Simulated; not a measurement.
# Ca_Ga in GaN (F-43m), charge 0

Aim: the structure, spin and electronic states of Ca_Ga in GaN (F-43m) with charge 0. The model is a cell of 54 host atoms with 1 Ga taken out and 1 Ca put in.

Main program and level: unnamed code; plane-wave PAW DFT, r2SCAN; relaxation and single points of a defect supercell.

### Step 1. The structure

The cell holds 54 atoms: 26 Ga, 27 N and 1 Ca. Cell: a = 9.542 Å, b = 9.542 Å, c = 9.542 Å, α = 60.0°, β = 60.0°, γ = 60.0°. It derives from GaN (space group F-43m). Nearest the centre at fractional (0.333, 0.667, 0.667): Ca35 at 0.00 Å, N30 at 1.95 Å, N18 at 1.95 Å, N34 at 1.95 Å, N36 at 1.95 Å, Ga33 at 3.18 Å, Ga17 at 3.18 Å, Ga29 at 3.18 Å.

As a file:

```xyz
54
Lattice="0.0000 6.7473 6.7473 6.7473 0.0000 6.7473 6.7473 6.7473 0.0000" Properties=species:S:1:pos:R:3 pbc="T T T"
Ga    0.0000    0.0000    0.0000
N     1.1245    1.1245    1.1245
Ga    2.2491    2.2491    0.0000
N     3.3736    3.3736    1.1245
Ga    4.4982    4.4982    0.0000
N     5.6227    5.6227    1.1245
Ga    2.2491    0.0000    2.2491
N     3.3736    1.1245    3.3736
Ga    4.4982    2.2491    2.2491
N     5.6227    3.3736    3.3736
Ga    6.7473    4.4982    2.2491
N     7.8718    5.6227    3.3736
Ga    4.4982    0.0000    4.4982
N     5.6227    1.1245    5.6227
Ga    6.7473    2.2491    4.4982
N     7.8718    3.3736    5.6227
Ga    8.9964    4.4982    4.4982
N    10.1209    5.6227    5.6227
Ga    0.0000    2.2491    2.2491
N     1.1245    3.3736    3.3736
Ga    2.2491    4.4982    2.2491
N     3.3736    5.6227    3.3736
Ga    4.4982    6.7473    2.2491
N     5.6227    7.8718    3.3736
Ga    2.2491    2.2491    4.4982
N     3.3736    3.3736    5.6227
Ga    4.4982    4.4982    4.4982
N     5.6227    5.6227    5.6227
Ga    6.7473    6.7473    4.4982
N     7.8718    7.8718    5.6227
Ga    4.4982    2.2491    6.7473
N     5.6227    3.3736    7.8718
Ga    6.7473    4.4982    6.7473
N     7.8718    5.6227    7.8718
Ca    8.9964    6.7473    6.7473
N    10.1209    7.8718    7.8718
Ga    0.0000    4.4982    4.4982
N     1.1245    5.6227    5.6227
Ga    2.2491    6.7473    4.4982
N     3.3736    7.8718    5.6227
Ga    4.4982    8.9964    4.4982
N     5.6227   10.1209    5.6227
Ga    2.2491    4.4982    6.7473
N     3.3736    5.6227    7.8718
Ga    4.4982    6.7473    6.7473
N     5.6227    7.8718    7.8718
Ga    6.7473    8.9964    6.7473
N     7.8718   10.1209    7.8718
Ga    4.4982    4.4982    8.9964
N     5.6227    5.6227   10.1209
Ga    6.7473    6.7473    8.9964
N     7.8718    7.8718   10.1209
Ga    8.9964    8.9964    8.9964
N    10.1209   10.1209   10.1209
```

Known beforehand: the electronic dielectric constant, 6.00, and the static one, 10.56, computed on the host (DFPT, PBEsol, on the r2SCAN cell), and a cell off the functional's own equilibrium shifts the ionic part.

The cell's shortest repeat is 9.5 Å.

The total moment is held at 1 μB.

### Step 2. Geometry, r2SCAN

Random displacements of about 0.05 Å break the site symmetry at the start, so that the relaxation can reach a distorted minimum if there is one. Forces are taken on a 2×2×2 shifted mesh. The electron count is odd, so at least one spin is unpaired; this run locks the moment at 1 μB.

File q0_M1.relax/input.yaml:

```yaml
crystal:
  lattice:
    - [0.0, 6.74729083, 6.74729083]
    - [6.74729083, 0.0, 6.74729083]
    - [6.74729083, 6.74729083, 0.0]
  atoms:
    - { symbol: Ga, position: [0.0, 0.0, 0.0] }
    - { symbol: "N", position: [0.08333333, 0.08333333, 0.08333333] }
    - { symbol: Ga, position: [0.0, 0.0, 0.33333333] }
    - { symbol: "N", position: [0.08333333, 0.08333333, 0.41666667] }
    - { symbol: Ga, position: [0.0, 0.0, 0.66666667] }
    - { symbol: "N", position: [0.08333333, 0.08333333, 0.75] }
    - { symbol: Ga, position: [0.0, 0.33333333, 0.0] }
    - { symbol: "N", position: [0.08333333, 0.41666667, 0.08333333] }
    - { symbol: Ga, position: [0.0, 0.33333333, 0.33333333] }
    - { symbol: "N", position: [0.08333333, 0.41666667, 0.41666667] }
    - { symbol: Ga, position: [0.0, 0.33333333, 0.66666667] }
    - { symbol: "N", position: [0.08333333, 0.41666667, 0.75] }
    - { symbol: Ga, position: [0.0, 0.66666667, 0.0] }
    - { symbol: "N", position: [0.08333333, 0.75, 0.08333333] }
    - { symbol: Ga, position: [0.0, 0.66666667, 0.33333333] }
    - { symbol: "N", position: [0.08333333, 0.75, 0.41666667] }
    - { symbol: Ga, position: [0.0, 0.66666667, 0.66666667] }
    - { symbol: "N", position: [0.08333333, 0.75, 0.75] }
    - { symbol: Ga, position: [0.33333333, 0.0, 0.0] }
    - { symbol: "N", position: [0.41666667, 0.08333333, 0.08333333] }
    - { symbol: Ga, position: [0.33333333, 0.0, 0.33333333] }
    - { symbol: "N", position: [0.41666667, 0.08333333, 0.41666667] }
    - { symbol: Ga, position: [0.33333333, 0.0, 0.66666667] }
    - { symbol: "N", position: [0.41666667, 0.08333333, 0.75] }
    - { symbol: Ga, position: [0.33333333, 0.33333333, 0.0] }
    - { symbol: "N", position: [0.41666667, 0.41666667, 0.08333333] }
    - { symbol: Ga, position: [0.33333333, 0.33333333, 0.33333333] }
    - { symbol: "N", position: [0.41666667, 0.41666667, 0.41666667] }
    - { symbol: Ga, position: [0.33333333, 0.33333333, 0.66666667] }
    - { symbol: "N", position: [0.41666667, 0.41666667, 0.75] }
    - { symbol: Ga, position: [0.33333333, 0.66666667, 0.0] }
    - { symbol: "N", position: [0.41666667, 0.75, 0.08333333] }
    - { symbol: Ga, position: [0.33333333, 0.66666667, 0.33333333] }
    - { symbol: "N", position: [0.41666667, 0.75, 0.41666667] }
    - { symbol: Ca, position: [0.33333333, 0.66666667, 0.66666667] }
    - { symbol: "N", position: [0.41666667, 0.75, 0.75] }
    - { symbol: Ga, position: [0.66666667, 0.0, 0.0] }
    - { symbol: "N", position: [0.75, 0.08333333, 0.08333333] }
    - { symbol: Ga, position: [0.66666667, 0.0, 0.33333333] }
    - { symbol: "N", position: [0.75, 0.08333333, 0.41666667] }
    - { symbol: Ga, position: [0.66666667, 0.0, 0.66666667] }
    - { symbol: "N", position: [0.75, 0.08333333, 0.75] }
    - { symbol: Ga, position: [0.66666667, 0.33333333, 0.0] }
    - { symbol: "N", position: [0.75, 0.41666667, 0.08333333] }
    - { symbol: Ga, position: [0.66666667, 0.33333333, 0.33333333] }
    - { symbol: "N", position: [0.75, 0.41666667, 0.41666667] }
    - { symbol: Ga, position: [0.66666667, 0.33333333, 0.66666667] }
    - { symbol: "N", position: [0.75, 0.41666667, 0.75] }
    - { symbol: Ga, position: [0.66666667, 0.66666667, 0.0] }
    - { symbol: "N", position: [0.75, 0.75, 0.08333333] }
    - { symbol: Ga, position: [0.66666667, 0.66666667, 0.33333333] }
    - { symbol: "N", position: [0.75, 0.75, 0.41666667] }
    - { symbol: Ga, position: [0.66666667, 0.66666667, 0.66666667] }
    - { symbol: "N", position: [0.75, 0.75, 0.75] }
  host:
    repeats: [3, 3, 3]
    atoms:
      - { symbol: Ga, position: [0.0, 0.0, 0.0] }
      - { symbol: "N", position: [0.25, 0.25, 0.25] }
basis:
  ecutwfc: 500
  xc_grid: 2
hamiltonian:
  xc: r2scan
  pseudopotentials: { kind: paw, paw: { folder: soft_1 } }
kpoints:
  mp_grid: { grid: [2, 2, 2], shift: [0.5, 0.5, 0.5] }
magnetization:
  spin_polarized: true
  initial_magnetization: 1
  spin_locking: { lock_magnetization: hard }
scf:
  occupations: { method: fixed }
  max_iter: 80
output:
  forces: true
  charged_corrections:
    epsilon: 6.0
    static_epsilon: 10.56
    defect_position: [0.333333, 0.666667, 0.666667]
relax:
  f_tol: 0.02
  max_steps: 80
  random_displacement: { amplitude: 0.05, seed: 9547 }
checkpoint:
  write: "../q0_M1.relax.run"
  compress: false
  write_wavefunctions: true
  write_every: 100000
```

On the command line:

```bash
$ dft run input.yaml --threads 4 --pin off --max-ram 15073MiB --backend cpu --events-out ev --progress --plain --runs-dir out
```

Numbers of over 12 decimals in the logs are rounded to 6 here.

What it wrote:

```text
[... repeated set-up lines and file paths are left out, and long positions are rounded to six places ...]
Warning: This run holds its total moment fixed (magnetization.spin_locking.lock_magnetization: hard) and mixes its density by anderson or broyden (scf.mixing.algorithm, typed or taken by auto). [...]
Engine: dft, aarch64-unknown-linux-gnu
Pseudopotentials: kind: paw
Pseudopotential: Ga, paw, valence charge 13, recommended cutoff 500 eV (meta_gga), soft_1/Ga.paw
Pseudopotential: N, paw, valence charge 5, recommended cutoff 500 eV (meta_gga), soft_1/N.paw
Pseudopotential: Ca, paw, valence charge 10, recommended cutoff 500 eV (meta_gga), soft_1/Ca.paw
Functional definition: r2SCAN
  parameter k0 = 0.174
  parameter k1 = 0.065
  parameter a1 = 4.9479
  exchange = r2scan_x(k0 = k0, k1 = k1, a1 = a1)
  correlation = r2scan_c
Crystal: 54 atoms, lattice volume = 614.353 Å³
Basis set: ecut = 500 eV, 15593 PW (Γ), exchange–correlation on 144×144×144 points (8 copies of the dense FFT grid, shifted against one another)
Bands: 296, of which v1, the nominal top of the filled ones, is band 242 counted from 1 (241 counted from 0)
Symmetry: 1 space group operations
k-points: 4 of 8 (time reversal used)
Non-local potential: Ga, projectors of the file, l = 0: 2, l = 1: 2, l = 2: 3, l = 3: 1
Non-local potential: N, projectors of the file, l = 0: 2, l = 1: 2, l = 2: 1
Non-local potential: Ca, projectors of the file, l = 0: 3, l = 1: 2, l = 2: 2
PAW form: soft (Blöchl's): semilocal exchange-correlation on the pseudo side does not see the compensation charge
PAW frozen core: Ga, regenerated for the run's functional (the file was generated under x = pbe(κ = 0.804, μ = 0.219515), c = pbe(β = 0.066725))
PAW frozen core: N, regenerated for the run's functional (the file was generated under x = pbe(κ = 0.804, μ = 0.219515), c = pbe(β = 0.066725))
PAW frozen core: Ca, regenerated for the run's functional (the file was generated under x = pbe(κ = 0.804, μ = 0.219515), c = pbe(β = 0.066725))
PAW one-centre angular grid: Ga, 590 points (default); XC on 160 Gauss nodes
PAW one-centre angular grid: N, 302 points (default); XC on 160 Gauss nodes
PAW one-centre angular grid: Ca, 302 points (default); XC on 160 Gauss nodes
Initial density: superposition of atomic densities (chi_scale 0.1, normalization cell, long waves kept (reshape's long-wave potential 0.13 eV rms))
Starting moments: Σ|m| = 1 μB on 54 of 54 sites
Initial wavefunctions: pseudopotential atomic-orbital guess
Functional: x = r2scan, c = r2scan; τ floored in thin density (d = 2e-4 eV/Å³)
SCF iter   1: F=—  HF=-110806.221703 eV  |F-HF|=—  |Δ(HF+E_count)|=         —  Δρ=5.89e-2 (↑5.82e-2 ↓5.89e-2)  dr2=8.66e1  dr2_τ=2.03e0  dr2_m=4.56e-2  M=1.000 μB ∫|m|=1.035 μB  β_m=1.20  ethr=3.10e-3  ⟨swp⟩=5.4  Hψ=6971  notcnv=0  defer=408
preconditioner: auto → Resta (q_TF=auto, 2.621 Å⁻¹)  ε∞=4.5  [insulator: Δε(μ)=0.057 eV  Ē_g=17.641 eV  n_scr=168 (ndim 8)  ℏωp=32.9 eV  f_vac=0.000  ε∞_Penn≈4.5]
spin=Collinear: Resta preconditioning applied to the charge; magnetization (m = ρ↑ − ρ↓) channel mixes plain (no charge-response kernel on spin).
SCF iter   2: F=—  HF=-110791.638906 eV  |F-HF|=—  |Δ(HF+E_count)|=    1.46e1  Δρ=3.78e-2 (↑3.78e-2 ↓3.72e-2)  dr2=3.37e1  dr2_τ=1.01e-1  dr2_m=2.04e-3  M=1.000 μB ∫|m|=1.201 μB  β_m=1.20  ethr=3.10e-3  ⟨swp⟩=2.5  Hψ=4561  notcnv=0  defer=416  κ⁻¹=1.0e0(r=1)
SCF iter   3: F=—  HF=-110787.370052 eV  |F-HF|=—  |Δ(HF+E_count)|=    4.27e0  Δρ=1.87e-2 (↑1.62e-2 ↓1.87e-2)  dr2=4.37e0  dr2_τ=4.45e-2  dr2_m=1.04e-1  M=1.000 μB ∫|m|=1.355 μB  β_m=1.20  ethr=3.10e-3  ⟨swp⟩=3.0  Hψ=4449  notcnv=0  defer=415  κ⁻¹=8.3e-2(r=2)
SCF iter   4: F=—  HF=-110787.343876 eV  |F-HF|=—  |Δ(HF+E_count)|=   2.62e-2  Δρ=1.24e-2 (↑1.13e-2 ↓1.24e-2)  dr2=2.21e0  dr2_τ=1.82e-2  dr2_m=2.19e-2  M=1.000 μB ∫|m|=1.263 μB  β_m=1.20  ethr=9.06e-4  ⟨swp⟩=2.0  Hψ=2896  notcnv=0  defer=419  κ⁻¹=1.4e-2(r=3)
SCF iter   5: F=—  HF=-110787.226701 eV  |F-HF|=—  |Δ(HF+E_count)|=   1.17e-1  Δρ=5.08e-3 (↑5.08e-3 ↓4.67e-3)  dr2=4.08e-1  dr2_τ=8.17e-3  dr2_m=1.32e-2  M=1.000 μB ∫|m|=1.261 μB  β_m=1.20  ethr=4.57e-4  ⟨swp⟩=2.6  Hψ=4152  notcnv=0  defer=418  κ⁻¹=4.4e-3(r=4)
SCF iter   6: F=—  HF=-110787.330438 eV  |F-HF|=—  |Δ(HF+E_count)|=   1.04e-1  Δρ=7.91e-3 (↑2.54e-3 ↓7.91e-3)  dr2=6.24e-1  dr2_τ=1.21e-2  dr2_m=8.34e-2  M=1.000 μB ∫|m|=1.228 μB  β_m=1.20  ethr=8.44e-5  ⟨swp⟩=2.5  Hψ=3915  notcnv=0  defer=420  κ⁻¹=1.9e-3(r=5)
SCF iter   7: F=—  HF=-110787.348782 eV  |F-HF|=—  |Δ(HF+E_count)|=   1.83e-2  Δρ=9.67e-3 (↑2.39e-3 ↓9.67e-3)  dr2=9.64e-1  dr2_τ=1.66e-2  dr2_m=1.22e-1  M=1.000 μB ∫|m|=1.237 μB  β_m=1.20  ethr=8.44e-5  ⟨swp⟩=1.8  Hψ=2178  notcnv=0  defer=420  κ⁻¹=7.3e-4(r=6)
SCF iter   8: F=—  HF=-110787.348140 eV  |F-HF|=—  |Δ(HF+E_count)|=   6.42e-4  Δρ=9.77e-3 (↑2.37e-3 ↓9.77e-3)  dr2=9.77e-1  dr2_τ=1.73e-2  dr2_m=1.26e-1  M=1.000 μB ∫|m|=1.239 μB  β_m=1.20  ethr=8.44e-5  ⟨swp⟩=1.0  Hψ=1971  notcnv=0  defer=399  κ⁻¹=7.9e-6(r=7)
SCF iter   9: F=—  HF=-110787.346856 eV  |F-HF|=—  |Δ(HF+E_count)|=   1.28e-3  Δρ=9.17e-3 (↑2.37e-3 ↓9.17e-3)  dr2=8.69e-1  dr2_τ=1.50e-2  dr2_m=1.10e-1  M=1.000 μB ∫|m|=1.233 μB  β_m=1.20  ethr=8.44e-5  ⟨swp⟩=1.0  Hψ=1971  notcnv=0  defer=399  κ⁻¹=7.7e-6(r=8)
[...]
relax step   6: F+E_penalty+E_count = -110791.12177781 eV  Δ(F+E_penalty+E_count) = -9.119e-3 eV  max|allowed force component| = 1.338e-1 eV/Å  Δτ_max = 0.0299 Å  (16 SCF iters, accepted)
relax step   7: F+E_penalty+E_count = -110791.11947119 eV  Δ(F+E_penalty+E_count) = +2.307e-3 eV  max|allowed force component| = 1.763e-1 eV/Å  Δτ_max = 0.1000 Å  (11 SCF iters, dr2 threshold 6.93e-6 eV, rejected (line search))
relax step   8: F+E_penalty+E_count = -110791.13102581 eV  Δ(F+E_penalty+E_count) = -9.248e-3 eV  max|allowed force component| = 7.113e-2 eV/Å  Δτ_max = 0.0500 Å  (13 SCF iters, accepted)
relax step   9: F+E_penalty+E_count = -110791.12646095 eV  Δ(F+E_penalty+E_count) = +4.565e-3 eV  max|allowed force component| = 1.182e-1 eV/Å  Δτ_max = 0.0293 Å  (11 SCF iters, dr2 threshold 1.43e-6 eV, rejected (line search))
[...]
relax step  10: F+E_penalty+E_count = -110791.13338153 eV  Δ(F+E_penalty+E_count) = -2.356e-3 eV  max|allowed force component| = 1.103e-2 eV/Å  Δτ_max = 0.0143 Å  (12 SCF iters, accepted)
NSCF: frozen V_eff on 4 k-points
the band table was solved once a step of the walk had ended and its energy, with any forces and stress, was formed, with the checks that follow a solve (9142 applications of the Hamiltonian). They found nothing against the state; [...]
iter 1 solved again at ethr=5.75e-12 eV; its pass at ethr=3.10e-3 eV (dr2=2.78e-8 eV) is discarded
SCF iter   1: F=—  HF=-110791.133381 eV  |F-HF|=—  |Δ(HF+E_count)|=         —  Δρ=1.27e-6 (↑1.27e-6 ↓1.25e-6)  dr2=2.78e-8  dr2_τ=2.63e-10  dr2_m=2.56e-10  M=1.000 μB ∫|m|=1.194 μB  β_m=1.20  ethr=5.75e-12  ⟨swp⟩=1.1  Hψ=6593  notcnv=0
SCF iter   2: F=-110791.133382 eV  HF=-110791.133382 eV  |F-HF|=1.99e-8  |Δ(HF+E_count)|=   2.05e-8  Δρ=9.79e-7 (↑9.64e-7 ↓9.79e-7)  dr2=1.72e-8  dr2_τ=1.25e-10  dr2_m=1.41e-11  M=1.000 μB ∫|m|=1.194 μB  ethr=5.75e-12  ⟨swp⟩=2.0  Hψ=4332  notcnv=0
SCF 11 converged in 2 iterations: F = -110791.133382 eV  dr2 = 1.72e-8
NSCF: frozen V_eff on 4 k-points
the band table was solved once a step of the walk had ended and its energy, with any forces and stress, was formed, with the checks that follow a solve (7101 applications of the Hamiltonian). They found nothing against the state; [...]
SCF converged after 2 iterations
Stability not checked: this state was not tested for a lower state beside it, because the mixer in use, unlike msr1, does not test its closes by its own steps (another_mixer; see scf.mixing.algorithm and scf.lower_state_search)
Magnetization: 1.0000 μB (242.0000 up, 241.0000 down)
Absolute magnetization: 1.1960 μB (∫|ρ↑−ρ↓|, with the PAW one-centre terms)
Spin contamination: 0.0059 ħ² per cell (⟨S²⟩ above its minimum at these occupations)
Per-site moments (μB) at R_I (Å): [(4.1609683536833506e-5, 0.802946), (0.00430265, 0.803725), (4.69097288561613e-5, 0.802952), [... 51 left out ...]
Free energy (F): -110791.133382 eV
Harris-Foulkes:  -110791.133382 eV  (|F-HF|=1.99e-8)
Internal energy: -110791.133382 eV  (E = F + TS)
E sigma→0 (E₀):  -110791.133382 eV
Fermi energy:    9.634942 (↑ 9.518159, ↓ 9.634942) eV
--- Per-component energies (eV) ---
  E_band       = -451.749531
  E_kinetic    = 6654.588453
  E_local      = -37773.751036  (includes V_loc(G=0)·N_el)
  E_nonlocal   = -1251.882868
  E_hartree    = 23731.423644
  E_xc         = -3204.308394
  E_vxc        = -3912.606460  (∫ρ·V_xc dr)
  E_paw        = -56678.116109  (= ΣΔE_a)
  E_vpaw       = -11845.606539  (= ΣTr[D̂ρ^β])
  E_aug_tail   = 0.000467  (compensation charges beyond the density's cutoff)
  E_vtau       = 214.661296  (kinetic-family band-sum trace: ∫τ·v_τ [+ j·A + Jᵃ·Aᵃ] dr)
  E_ewald      = -42251.088923
  E_core_change = -17.998614  (= ΣΔE_core)
  E_smearing   = -0.000000  (= −TS)
  E_closure    = 0.000000  (closes the sum)
  Σ components = -110791.133382   (vs F -110791.133382, Δ=0.00e0)
--- Forces (eV/Å), atoms counted from 1 ---
  atom   1  Ga    -0.00688334     0.00116018     0.00040348
  atom   2  N      0.00429480    -0.00194901     0.00171805
  [... 14 atoms left out ...]
  atom  17  Ga    -0.00124474    -0.00561107    -0.00973146
  atom  18  N     -0.00702477     0.00053368    -0.00003325
  [... 6 atoms left out ...]
  atom  25  Ga    -0.00140073    -0.00034644    -0.00204684
  [... 3 atoms left out ...]
  atom  29  Ga     0.00078177     0.00332797    -0.00720295
  atom  30  N      0.00130692    -0.00016915    -0.00098037
  [... 2 atoms left out ...]
  atom  33  Ga     0.00185787    -0.00381715     0.00187533
  atom  34  N     -0.00041825    -0.00044897     0.00012934
  atom  35  Ca    -0.00302533     0.00457328     0.00344537
  atom  36  N      0.00039876     0.00173899    -0.00000864
  [... 10 atoms left out ...]
  atom  47  Ga     0.00078680    -0.00088794    -0.00456154
  [... 7 atoms left out ...]
  max |Σ_I F_I| component: 4.09e-3 eV/Å
--- Band table (eV; the first three rows and the last of 8) ---
  k-point 0 ↑: bands = ["-29.7506", "-10.3992", "-10.2593", "-10.2513", [... 288 left out ...] "18.8119", "18.8244", "18.8670", "19.2209"]
  k-point 1 ↑: bands = ["-29.7506", "-10.3995", "-10.2593", "-10.2518", [... 288 left out ...] "18.5699", "18.6114", "18.6998", "19.2655"]
  [... further k-points left out ...]
--- Relaxed structure (10 steps of the walk, 7 accepted, 0 SCFs on fresh bases) ---
  F+E_penalty+E_count = -110791.13338153 eV   max|allowed force component| = 1.103e-2 eV/Å
  atoms:
    - { symbol: Ga, position: [0.000228, -8.716935114450362e-5, -0.000380] }
    - { symbol: N, position: [0.083608, 0.083254, 0.082982] }
    [... 14 atoms left out ...]
    - { symbol: Ga, position: [-0.006239, 0.665297, 0.664976] }
    - { symbol: N, position: [0.035134, 0.766032, 0.765718] }
    [... 6 atoms left out ...]
    - { symbol: Ga, position: [0.335654, 0.330095, 0.000408] }
    [... 3 atoms left out ...]
    - { symbol: Ga, position: [0.335625, 0.330444, 0.666601] }
    - { symbol: N, position: [0.425704, 0.391434, 0.757905] }
    [... 2 atoms left out ...]
    - { symbol: Ga, position: [0.335629, 0.666918, 0.330109] }
    - { symbol: N, position: [0.425726, 0.758217, 0.391099] }
    - { symbol: Ca, position: [0.318851, 0.672305, 0.671954] }
    - { symbol: N, position: [0.426763, 0.758903, 0.758569] }
    [... 10 atoms left out ...]
    - { symbol: Ga, position: [0.666760, 0.333182, 0.666426] }
    [... 7 atoms left out ...]
```

Wall time 36 min (4 threads of Arm Neoverse V1, shared host); peak memory 6.1 GiB; 2.3 h of CPU time.

The steps of the relaxation:

```csv
step,energy less that of the first step (eV),largest force component (eV/Å)
1,0.0000,3.8534
2,-3.0300,1.3855
3,-3.7218,0.2058
4,-3.7457,0.2152
5,-3.7449,0.1966
6,-3.7548,0.1338
7,-3.7525,0.1763
8,-3.7641,0.0711
9,-3.7595,0.1182
10,-3.7664,0.0110
```

Relaxation steps 5, 7, 9 were tried and not accepted.

The atoms that moved most (Å, from the sites as typed, ahead of the random displacement, the mean shift of all atoms taken out):

```csv
atom,dx,dy,dz,length
N18,0.212,-0.215,-0.215,0.371
N36,0.116,0.130,0.130,0.218
N34,-0.119,-0.107,0.119,0.199
N30,-0.119,0.119,-0.107,0.199
Ca35,0.072,-0.058,-0.058,0.109
Ga5,0.050,-0.052,0.018,0.074
Ga13,0.050,0.018,-0.052,0.074
Ga17,-0.023,-0.049,-0.049,0.073
```

The largest force component ends at 0.0110 eV/Å, within the tolerance of 0.02 eV/Å. The energy fell by 3.77 eV, counted from the randomly displaced start.

Neighbours of Ca35 at the end:

```csv
atom,distance (Å)
N34,2.191
N30,2.191
N36,2.193
N18,2.211
Ga5,3.162
Ga13,3.162
Ga17,3.170
Ga23,3.197
Ga31,3.198
Ga21,3.202
Ga25,3.203
Ga33,3.210
Ga29,3.210
```

(Part 1 of 2 ends here.)

[Logs are printed without paths, hosts, clocks, repeated set-up lines and the standing remarks that a program may print on its own settings, such as how far it seeks lower states.]

[Hosts, paths, dates, database ids (printed as entryN), source tags and the programs' standing remarks are cut or masked in the printed files.]

[A defect's name tells the site on which it was built; relaxed atoms can leave that site.]

[For some hosts the program warned that the k-mesh of the response run may be too coarse for force constants and the static dielectric constant; such warnings are not shown here.]
